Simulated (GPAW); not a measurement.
# Optical response of MgTe, part 2 of 2

Aim: the dielectric function of MgTe, and the optical constants that follow from it.

GPAW 26.7.0; DFT, PBE, plane-wave PAW (GPAW data sets), scalar-relativistic, RPA, optical limit.

So far. Step 2 (Ground state): There is a gap, 2.43 eV on this mesh (points off the mesh can give less), so no carriers' term is needed.

## Step 4: Dielectric function, RPA

Local fields let the induced charge screen the field inside the cell, which as a rule lowers ε, most along directions where the density is uneven.

This step: DFT, PBE, plane-wave PAW (GPAW data sets), scalar-relativistic, RPA, optical limit (GPAW 26.7.0).

File df.py:

```python
from gpaw.response.df import DielectricFunction

df = DielectricFunction('full.gpw', frequencies={'type': 'nonlinear', 'domega0': 0.03, 'omega2': 8},
                        ecut=60,
                        eta=0.1,
                        nbands=41,
                        txt='df.txt')
for direction in ['x']:
    df.get_dielectric_function(xc='RPA', direction=direction, filename=f'df_{direction}.csv')
```

Started as:

```bash
> OMP_NUM_THREADS=1 python df.py
```

Numbers of over 12 decimals in the logs are rounded to 6 here.

Log:

```text
Using integrator: PointIntegrator
NonLinearFrequencyDescriptor(from 0.000 to 109.149 eV, 548 points)
Nonperiodic BCs:  [False False False]
Using integrator: PointIntegrator
NonLinearFrequencyDescriptor(from 0.000 to 109.149 eV, 548 points)
Nonperiodic BCs:  [False False False]

Calculating chi0 body with:
    Ground state adapter containing:
    Number of spins: 1
    Number of kpoints: 729
    Number of irreducible kpoints: 35
    Number of completely occupied states: 8
    Number of partially occupied states: 8

    Linear response parametrization:
    q_c: [0.0, 0.0, 0.0]
    Number of frequency points: 548
    Planewave cutoff: 60.0
    Number of bands: 41
    Number of planewaves: 65
    Broadening (eta): 0.1

Integrating chi0 body.

Symmetries of q_c:
    Direct symmetries (Uq -> q): 24
    Indirect symmetries (TUq -> q): 24
In total 48 allowed symmetries.

35 groups of equivalent kpoints. 95.198903% reduction.

Integral kind: spectral function

Calculating chi0 optical extensions with:
    Ground state adapter containing:
    Number of spins: 1
    Number of kpoints: 729
    Number of irreducible kpoints: 35
    Number of completely occupied states: 8
    Number of partially occupied states: 8

    Linear response parametrization:
    Number of frequency points: 548
    Planewave cutoff: 60.0
    Number of bands: 41
    Number of planewaves: 65
    Broadening (eta): 0.1
Integrating chi0 head and wings.

Symmetries of q_c:
    Direct symmetries (Uq -> q): 24
    Indirect symmetries (TUq -> q): 24
In total 48 allowed symmetries.

35 groups of equivalent kpoints. 95.198903% reduction.

Integral kind: spectral function wings
```

It took 7.3 s on 1 thread of Arm Neoverse V2, shared host; peak memory 0.31 GiB.

This step gave:

- electronic dielectric constant ε∞, mean over x, y and z (by symmetry where fewer were run): 4.936
- main peak of Im epsilon, first axis: 4.689 eV
- centre of weight of the strongest loss peak in the window: 12.89 eV

The Im ε, E ∥ x has structure finer than the step of the table below, so its rows give means over 1 eV, whole bins alone (the curve runs from 0 to 21.9 eV). Peaks (eV: height): 3.7: 5.06, 4.7: 11.1, 6.7: 5.69.

Values under the direct gap are tails of Lorentzian lines. Table of Im ε, E ∥ x by photon energy; means over each step:

```
photon energy (eV)  Im ε, E ∥ x
                 1       0.0381
                 2        0.222
                 3         1.14
                 4         5.85
                 5         8.48
                 6         5.34
                 7         4.27
                 8         2.69
                 9         1.80
                10         1.19
                11        0.731
                12        0.475
                13        0.435
                14        0.349
                15        0.381
                16        0.348
                17        0.269
                18        0.277
                19        0.223
                20        0.262
                21        0.254
```

Re ε, E ∥ x against photon energy:

```
photon energy (eV)  Re ε, E ∥ x
                 0         4.94
                 1         5.11
                 2         5.81
                 3         7.64
                 4         10.6
                 5         1.05
                 6        0.949
                 7        -1.26
                 8        -1.80
                 9        -1.07
                10       -0.699
                11       -0.539
                12      -0.0549
                13       0.0956
                14        0.295
                15        0.363
                16        0.399
                17        0.509
                18        0.559
                19        0.587
                20        0.647
                21        0.605
```

Refractive index n and extinction k against photon energy:

```
photon energy (eV)      n        k
               0.0   2.22        0
               0.5   2.23  0.00373
               1.0   2.26  0.00809
               1.5   2.31   0.0142
               2.0   2.41   0.0271
               2.5   2.49    0.116
               3.0   2.78    0.316
               3.5   3.07    0.390
               4.0   3.33    0.661
               4.5   2.89     1.39
               5.0   2.17     1.92
               5.5   1.80     1.64
               6.0   1.73     1.43
               6.5   1.49     1.61
               7.0   1.16     1.61
               7.5  0.972     1.51
               8.0  0.802     1.56
               8.5  0.870     1.41
               9.0  0.746     1.28
               9.5  0.652     1.09
              10.0  0.564     1.01
              10.5  0.577    0.985
              11.0  0.434    0.853
              11.5  0.327    0.624
              12.0  0.496    0.548
              12.5  0.504    0.407
              13.0  0.509    0.405
              13.5  0.538    0.328
              14.0  0.622    0.303
              14.5  0.688    0.238
              15.0  0.673    0.300
              15.5  0.677    0.250
              16.0  0.685    0.266
              16.5  0.692    0.247
              17.0  0.729    0.148
              17.5  0.742    0.200
              18.0  0.770    0.185
              18.5  0.762    0.181
              19.0  0.776    0.123
              19.5  0.806    0.142
              20.0  0.819    0.155
              20.5  0.809    0.173
              21.0  0.790    0.142
              21.5  0.777    0.149
```

The Im ε, E ∥ x has structure finer than the step of the table below, so its rows give means over 0.5 eV, whole bins alone (the curve runs from 0 to 21.9 eV). Peaks (eV: height): without local fields 3.64: 6.41, 4.65: 15.5, 6.02: 8.70; with local fields 3.68: 5.06, 4.70: 11.1, 6.71: 5.69.

Values under the direct gap are tails of Lorentzian lines. The Im ε, E ∥ x by photon energy; means over each step:

```
photon energy (eV)  without local fields  with local fields
               0.5                0.0220             0.0168
               1.0                0.0483             0.0369
               1.5                0.0868             0.0670
               2.0                 0.179              0.144
               2.5                 0.556              0.479
               3.0                  1.45               1.22
               3.5                  3.72               2.89
               4.0                  7.78               5.43
               4.5                  13.1               9.23
               5.0                  11.5               8.66
               5.5                  8.59               6.39
               6.0                  7.76               4.96
               6.5                  6.80               5.21
               7.0                  4.17               4.14
               7.5                  3.29               3.31
               8.0                  2.37               2.67
               8.5                  2.02               2.26
               9.0                  1.45               1.84
               9.5                  1.10               1.39
              10.0                 0.898               1.14
              10.5                 0.754               1.02
              11.0                 0.543              0.730
              11.5                 0.422              0.482
              12.0                 0.491              0.511
              12.5                 0.465              0.450
              13.0                 0.437              0.438
              13.5                 0.401              0.375
              14.0                 0.401              0.364
              14.5                 0.418              0.344
              15.0                 0.337              0.397
              15.5                 0.291              0.348
              16.0                 0.264              0.357
              16.5                 0.222              0.323
              17.0                 0.211              0.236
              17.5                 0.197              0.285
              18.0                 0.184              0.280
              18.5                 0.146              0.268
              19.0                 0.142              0.202
              19.5                 0.154              0.232
              20.0                 0.134              0.263
              20.5                 0.102              0.285
              21.0                0.0949              0.243
              21.5                0.0791              0.222
```

The reflectivity at normal incidence, E ∥ x has structure finer than the step of the table below, so its rows give means over 1 eV, whole bins alone (the curve runs from 0 to 21.9 eV). Peaks (eV: height): 4.7: 39.0, 5.7: 36.6, 6.9: 40.7, 7.4: 39.7, 8.0: 43.7, 9.2: 40.3, 11.4: 42.9.

The reflectivity at normal incidence, E ∥ x by photon energy; means over each step:

```
photon energy (eV)  reflectivity at normal incidence, E ∥ x (%)
                 1                                         15.0
                 2                                         17.3
                 3                                         21.7
                 4                                         30.1
                 5                                         36.5
                 6                                         31.6
                 7                                         35.7
                 8                                         35.3
                 9                                         36.7
                10                                         34.2
                11                                         38.1
                12                                         24.6
                13                                         15.2
                14                                         9.12
                15                                         6.07
                16                                         5.18
                17                                         3.94
                18                                         2.94
                19                                         2.31
                20                                         1.77
                21                                         2.11
```

From ε follow the optical constants at some laser and lamp lines:

```
wavelength (nm)     n      k  R (%)     1/α
           1550  2.25  0.006   14.7   20 µm
           1064  2.27  0.010   15.2  8.6 µm
            532  2.53  0.085   18.8  499 nm
            405  2.69  0.363   21.8   89 nm
            365  2.94  0.311   24.7   94 nm
            308  3.39  0.741   31.6   33 nm
            248  2.18  1.918   36.8   10 nm
```

Below the direct gap, k and the depth come from the tails of the Lorentzian lines, not from transitions.

Rows near the edge hang on the gap, which this functional as a rule makes too small, and phonon-assisted absorption is left out.

## Step 5: What came out

| Item | Value |
| --- | --- |
| electronic dielectric constant ε∞, mean over x, y and z (by symmetry where fewer were run) (RPA) | 4.94 |
| main peak of Im epsilon, first axis | 4.69 eV |
| centre of weight of the strongest loss peak in the window, first axis | 12.9 eV |

What this shows: At this level (PBE, RPA) MgTe has ε∞ = 4.94 and n = 2.25 at 1550 nm, and Im ε peaks at 4.7 eV. On the mesh the gap is 2.43 eV and the least direct gap 2.43 eV. Local fields change the static value along x from 5.94 to 4.94 (-17 %). Distinct maxima of Im ε, read by a parabola through the highest points, lie at 4.20 eV (9.0), 4.69 eV (11), 5.62 eV (6.7) and 6.73 eV (5.7). Excitons and phonon-assisted transitions are missing; PBE gaps are as a rule too small, which pulls the onset down and ε∞ up. Spin-orbit coupling is left out although heavy atoms are present. The sum runs over mesh points, so small or evenly spaced maxima can still be ripples of the mesh. Besides steps told in other documents, this task had 1 run with a known fault of program or setting; those not told in a step above aren't shown.

[Machine, clock and banner lines and Python warnings are left out of the logs.]

[Logs are printed without paths, hosts, clocks, repeated set-up lines and the standing remarks that a program may print on its own settings, such as how far it seeks lower states.]

[Hosts, paths, dates, database ids (printed as entryN), source tags and the programs' standing remarks are cut or masked in the printed files.]
